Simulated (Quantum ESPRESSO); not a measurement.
## BaF2 (Frankdicksonite): pressure against volume, fitted and tested on a withheld row

System: BaF2 (Frankdicksonite), 1 Ba and 2 F in the cell, space group Fm-3m. From the study “BaF2 (Frankdicksonite): zone-centre phonons”.

Method: DFT LDA, scalar-relativistic, plane waves, PseudoDojo norm-conserving pseudopotentials (Quantum ESPRESSO 7.5). Settings shared by all rows: cutoff 92 Ry, 8×8×8 k-mesh, fixed occupations, SCF threshold 1.00e-12 Ry. Spin-orbit coupling is left out, which can matter for the heavy elements here.

Each row is one run; the cell is scaled evenly and the fractional positions agree within 0.0002.

Results; the value marked ? is withheld (times on 4 MPI ranks of Arm Neoverse N1, shared host):

```
volume (Å³/atom)  pressure (GPa)  time
          17.433           5.107  27 s
          17.989           2.328  27 s
          18.545          -0.008  28 s
          19.102               ?  30 s
          19.658          -3.618  41 s
```

Q: What pressure should the row at volume = 19.102 Å³/atom hold? Fit a suitable law to the other rows.

**Law.** The bulk modulus is B = −dP/d ln V, and it changes with volume, so the pressure is fitted as a parabola in u = ln(V/18.545). In symbols, P = c0 + c1 u + c2 u², with pressure in GPa.

**Fit.** Least squares on 4 rows gives c0 = -0.015352, c1 = -71.9758 and c2 = 174.77.

```
volume (Å³/atom)          u  computed      fit  computed − fit
          17.433  -0.061835     5.107   5.1035          0.0035
          17.989   -0.03044     2.328   2.3375         -0.0095
          18.545          0    -0.008  -0.0154          0.0074
          19.658   0.058284    -3.618  -3.6167         -0.0013
```

At V = 18.545, where u = 0, the slope gives B = −dP/d ln V = 72 GPa. The fit crosses zero pressure at u = -2.1e-4, V = 18.54 Å³/atom.

**Prediction.** At volume = 19.102 Å³/atom, u = 0.029593, so the law predicts -1.9923 GPa. The computed value is -1.970 GPa, 0.0223 above the prediction (1.1 % of it). The row lies between fitted rows, so this is an interpolation.

[Host names and launcher messages were left out of these logs when they were recorded.]

[Logs are printed without paths, hosts, clocks, repeated set-up lines and the standing remarks that a program may print on its own settings, such as how far it seeks lower states.]

[Hosts, paths, dates, database ids (printed as entryN), source tags and the programs' standing remarks are cut or masked in the printed files.]
